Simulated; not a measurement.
# Charge state +1 of V_Mg in LiMgVO4 (Cmcm), part 2 of 2

One charge state (+1) of a vacancy in LiMgVO4 (Cmcm), run in a cell of 56 host atoms with 1 Mg taken out.

Plane-wave PAW DFT, PBEsol; relaxation and single points of a defect supercell at fixed charge in a uniform background.

So far: Starting point; Relaxing the atoms, PBEsol.

### 3. Single point

Level of this step: plane-wave PAW DFT, PBEsol; single point of a charged defect supercell on the structure relaxed with PBEsol.

The relaxed structure is kept and the sampling changed to a 2×2×2 shifted mesh. This run also reports how far each state near the gap is spread, and the spin density at the nuclei.

The sampling is now a 2×2×2 shifted mesh.

qp1_M1.point/input.yaml reads:

```yaml
crystal:
  checkpoint: "../qp1_M1.relax_smeared.run"
  host: checkpoint
total_charge: 1
basis:
  ecutwfc: 420
  xc_grid: 2
hamiltonian:
  xc: pbesol
kpoints:
  mp_grid: { grid: [2, 2, 2], shift: [0.5, 0.5, 0.5] }
magnetization:
  spin_polarized: true
  initial_magnetization: 1
  spin_locking: { lock_magnetization: hard }
scf:
  occupations: { method: fermi_dirac, width: 0.01 }
  max_iter: 100
output:
  forces: true
  eigenvalues: true
  charged_corrections:
    epsilon: [3.63, 3.69, 3.6]
    static_epsilon: [12.15, 8.58, 7.38]
    defect_position: [0.25, 0.75, 0.75]
  eigenstates: { localisation: true }
  populations: true
  efg: {}
checkpoint:
  read: "../qp1_M1.relax_smeared.run"
  write: "../qp1_M1.point.run"
  compress: false
  write_wavefunctions: false
  write_every: 100000
```

Run with:

```
dft run input.yaml --threads 4 --pin off --max-ram 7536MiB --backend cpu --events-out ev --progress --plain --runs-dir out
```

Numbers of over 12 decimals in the logs are rounded to 6 here.

What it wrote:

```text
[...]
crystal.checkpoint: the structure is that of <dir>, a `relax` run, at its step 8: its result, under pbesol at a charge of 1 e; 55 atoms read, 0 with a starting moment; crystal.structure_sha256 for this input is
[...]
Crystal: 55 atoms, lattice volume = 599.453 Å³
Basis set: ecut = 420 eV, 11639 PW (Γ), exchange–correlation on 144×120×144 points (8 copies of the dense FFT grid, shifted against one another)
Bands: 250, of which v1, the nominal top of the filled ones, is band 195 counted from 1 (194 counted from 0)
Symmetry: 1 space group operations
[...]
k-points: 4 of 8 (time reversal used)
[...]
Stability of the state it starts from, as read at its close in the collinear treatment: not read negative (Ritz values of 1 − χ₀K, real part plus size of imaginary part, from 1.1 to 1.4, by its mixing steps under no symmetry); [...]
Starting moments: Σ|m| = 1 μB on 55 of 55 sites; this step starts from the density that it was given
[...]
iter 1 solved again at ethr=2.43e-6 eV; its pass at ethr=3.10e-3 eV (dr2=9.47e-3 eV) is discarded
[...]
SCF iter  13: F=-56094.558152 eV  HF=-56094.558152 eV  |F-HF|=1.13e-8  |Δ(HF+E_count)|=   1.10e-8  Δρ=9.26e-7 (↑8.06e-7 ↓9.26e-7)  dr2=1.26e-8  dr2_m=2.28e-9  M=1.000 μB ∫|m|=3.239 μB  ethr=2.57e-11  ⟨swp⟩=2.0  Hψ=5036  notcnv=0
SCF 1 converged in 13 iterations: F = -56094.558152 eV  dr2 = 1.26e-8
[...]
SCF converged after 13 iterations
[...]
Magnetization: 1.0000 μB (195.0000 up, 194.0000 down)
Absolute magnetization: 3.2476 μB (∫|ρ↑−ρ↓|, with the PAW one-centre terms)
[...]
Per-site moments (μB) at R_I (Å): [(-0.000269406, 0.783545), (9.852719654076495e-5, 0.792096), (0.000103008, 0.792243), [... 52 left out ...]
Free energy (F): -56094.558152 eV
[...]
Internal energy: -56094.556743 eV  (E = F + TS)
E sigma→0 (E₀):  -56094.557447 eV
Entropy (-TS):   -0.001409 eV (-0.026 meV/atom)
Fermi energy:    4.664648 (↑ 4.767994, ↓ 4.664592) eV
[...]
--- Forces (eV/Å), atoms counted from 1 ---
  atom   1  Li     0.00268333    -0.00051959     0.00228217
  atom   2  Li    -0.00509494    -0.00013060    -0.00027933
  [... 1 atom left out ...]
  atom   4  Li     0.00497399    -0.00285763    -0.01158408
  [... 3 atoms left out ...]
  atom   8  Li    -0.00102968     0.00533107     0.00870316
  atom   9  Mg     0.01273778    -0.01070345    -0.02363406
  [... 2 atoms left out ...]
  atom  12  Mg    -0.01564477     0.01058570     0.02122860
  [... 12 atoms left out ...]
  atom  25  O     -0.01248018    -0.02445392     0.06348420
  [... 3 atoms left out ...]
  atom  29  O      0.00239603     0.00672430    -0.00607480
  [... 3 atoms left out ...]
  atom  33  O      0.00575967     0.00232693     0.00215301
  [... 7 atoms left out ...]
  atom  41  O      0.00585360     0.02635527    -0.05560389
  [... 5 atoms left out ...]
  atom  47  O      0.00017367    -0.02255873    -0.01931181
  [... 3 atoms left out ...]
  atom  51  O     -0.00015495     0.02240922     0.01236074
  [... 4 atoms left out ...]
  max |Σ_I F_I| component: 1.44e-5 eV/Å
--- PAW observables at the nuclei: V_zz in 10²¹ V/m², potentials from the cell's mean, atoms counted from 1 ---
  [... 6 lines on atoms farther from the defect left out ...]
  atom   4  Li V_zz =    -0.175411   η = 0.2143   by run symmetry: allowed
            electrostatic potential = -168.947397 V   contact ρ = 93.025250 e/Å³   contact ρ_s (e/Å³): all electrons -0.006550, valence -0.006507
  [... 6 lines on atoms farther from the defect left out ...]
  atom   8  Li V_zz =    -0.176433   η = 0.2102   by run symmetry: allowed
[...]
atom   9  Mg V_zz =    +0.314199   η = 0.2714   by run symmetry: allowed
[...]
atom  12  Mg V_zz =    +0.291106   η = 0.1280   by run symmetry: allowed
[...]
atom  25  O  V_zz =    +9.207263   η = 0.2552   by run symmetry: allowed
[...]
atom  29  O  V_zz =    -1.496152   η = 0.7561   by run symmetry: allowed
[...]
atom  33  O  V_zz =    -1.665611   η = 0.8554   by run symmetry: allowed
[...]
atom  41  O  V_zz =    +8.786804   η = 0.2477   by run symmetry: allowed
[...]
atom  47  O  V_zz =    -1.473485   η = 0.6137   by run symmetry: allowed
[...]
atom  51  O  V_zz =    -1.487445   η = 0.8740   by run symmetry: allowed
[...]
F Makov-Payne    = n/a  (the rows are of the electrons' constant alone; dft place-levels tells what screens the charge)
[...]
--- Band table (eV; the first three rows and the last of 8) ---
[...]
[... further k-points left out ...]
--- Löwdin populations: 55 sites ---
  site symbol       q [e]    m [muB]
     0     Li      2.2889    -0.0015
     1     Li      2.2793     0.0002
  [... 1 atom left out ...]
     3     Li      2.2819    -0.0028
  [... 3 atoms left out ...]
     7     Li      2.2821     0.0016
     8     Mg      8.3913    -0.0015
  [... 2 atoms left out ...]
    11     Mg      8.3912    -0.0008
  [... 12 atoms left out ...]
    24      O      6.5039    -0.3420
  [... 3 atoms left out ...]
    28      O      6.6961    -0.0372
  [... 3 atoms left out ...]
    32      O      6.6901     0.1042
  [... 7 atoms left out ...]
    40      O      6.5046     0.3304
  [... 5 atoms left out ...]
    46      O      6.6965     0.1006
  [... 3 atoms left out ...]
    50      O      6.6973    -0.0424
  [... 4 atoms left out ...]
  spilling = 0.005115 (of n_electrons = 389.000000)
```

It took 1.9 min on 4 threads of Arm Neoverse V1, shared host; peak memory 3.3 GiB.

Reading the cycles: dr2 is the Hartree energy of the density residual (eV), the measure of convergence; HF is the Harris–Foulkes estimate of the energy, which meets the free energy F at convergence.

Under PBEsol at a 2×2×2 shifted mesh the largest force component on this structure is 0.09 eV/Å.

States next to the filling edge at the first k-point, on the run's own zero (eigenstates.tsv). The participation number counts the atoms that a state is spread over, of 55; bands count from 0.

```tsv
spin	band	energy (eV)	occupation	participation	largest share on	share
down	188	4.330	1.00	27.8	O39	0.08
down	189	4.387	1.00	20.9	O29	0.10
down	190	4.410	1.00	17.8	O51	0.14
down	191	4.503	1.00	16.5	O27	0.11
down	192	4.558	1.00	22.1	O52	0.11
down	193	4.588	1.00	26.8	O37	0.07
down	194	4.815	0.00	15.7	O54	0.11
down	195	4.978	0.00	7.3	O41	0.25
down	196	8.385	0.00	13.5	V20	0.13
down	197	8.471	0.00	12.0	V16	0.20
down	198	8.512	0.00	15.4	V19	0.12
up	189	4.291	1.00	19.4	O25	0.12
up	190	4.334	1.00	21.2	O25	0.09
up	191	4.375	1.00	15.2	O27	0.16
up	192	4.475	1.00	14.0	O40	0.14
up	193	4.535	1.00	25.5	O48	0.07
up	194	4.592	1.00	19.0	O52	0.10
up	195	4.984	0.00	6.9	O25	0.26
up	196	8.388	0.00	13.3	V20	0.13
up	197	8.456	0.00	8.8	V20	0.28
up	198	8.503	0.00	13.5	V23	0.16
up	199	8.523	0.00	12.1	V20	0.20
```

Under PBEsol at the first k-point of a 2×2×2 shifted mesh, the highest filled state is spin up, spread over 19 of 55 atoms, and the lowest empty one, 0.22 eV above it, is spin down, spread over 16 of 55 atoms.

Valence electrons by atom (Löwdin), nearest atoms first, with the excess over far atoms of the same element, which can also hold differences between inequivalent host sites (the log counts sites from 0):

```tsv
atom	distance from the centre (Å)	electrons	excess
O25	2.22	6.504	-0.324
O41	2.22	6.505	-0.323
O51	2.34	6.697	-0.131
O47	2.34	6.697	-0.132
O29	2.35	6.696	-0.132
O33	2.35	6.690	-0.138
Mg9	3.07	8.391	-0.009
Mg12	3.07	8.391	-0.009
```

The largest moments in the atoms' spheres: O25 -0.26, O41 0.26, O24 0.20, O43 -0.18, O40 -0.17, O27 0.16 μB.

From the caveats of place-levels on the PBEsol run of this state at a 2×2×2 shifted mesh, each cut to its opening words:

- charge +1 (1 μB): it parts from the run at its places by a charge that spreads by about 3.2 Å along one vector (1.3 Å or more is wide), by its potential at epsilon [3.63, 3.69, [...]
- charge +1 (1 μB): its alignment with the host at atomic sites is doubtful: the mean over the far sites moves by -0.0734 eV from their farther parts to their nearer, more than [...]

### 4. Summary of results

- charge: +1
- total moment: 1.00 μB, locked in the input
- energy gained in the first finished relaxation of this state as set up: 1.47 eV, from the randomly displaced start
- largest displacement from the ideal sites: 0.24 Å
- atoms nearest to the centre: O 2.22, O 2.22, O 2.34, O 2.34, O 2.35, O 2.35 Å
- highest filled state at the first k-point: spin up, spread over 19 of 55 atoms
- lowest empty state at the first k-point: 0.22 eV above it, spin down, spread over 16 of 55 atoms
- largest moment in an atom's sphere: -0.26 μB on O25; 1 other comes within a tenth of that

**Reading.** At charge +1 the cell relaxes by 1.47 eV from its start (a figure that depends in part on that start) in its first finished relaxation; after the last one (PBEsol) atoms stand up to 0.24 Å from the ideal sites; at the first k-point the highest filled state is spread over 19 of 55 atoms and the lowest empty one lies 0.22 eV above it. place-levels (PBEsol) holds charge +1 at 3 μB (lowest) and 1 μB (0.00 eV over the lowest), and puts (+1/0) at 0.00 eV (with band filling) above the valence top, with a gap of 3.41 eV. The energy fell by 1.467 eV from the randomly displaced start; against the sites as typed, O33 ends farthest off, by 0.24 Å. Fixed occupations did not converge here, and a width of 0.01 eV did. What this leaves open: the images are only 8.4 Å apart; PBEsol makes the gap too small and tends to spread out bound carriers.

[Logs are printed without paths, hosts, clocks, repeated set-up lines and the standing remarks that a program may print on its own settings, such as how far it seeks lower states.]

[Hosts, paths, dates, database ids (printed as entryN), source tags and the programs' standing remarks are cut or masked in the printed files.]

[A defect's name tells the site on which it was built; relaxed atoms can leave that site.]

[For some hosts the program warned that the k-mesh of the response run may be too coarse for force constants and the static dielectric constant; such warnings are not shown here.]
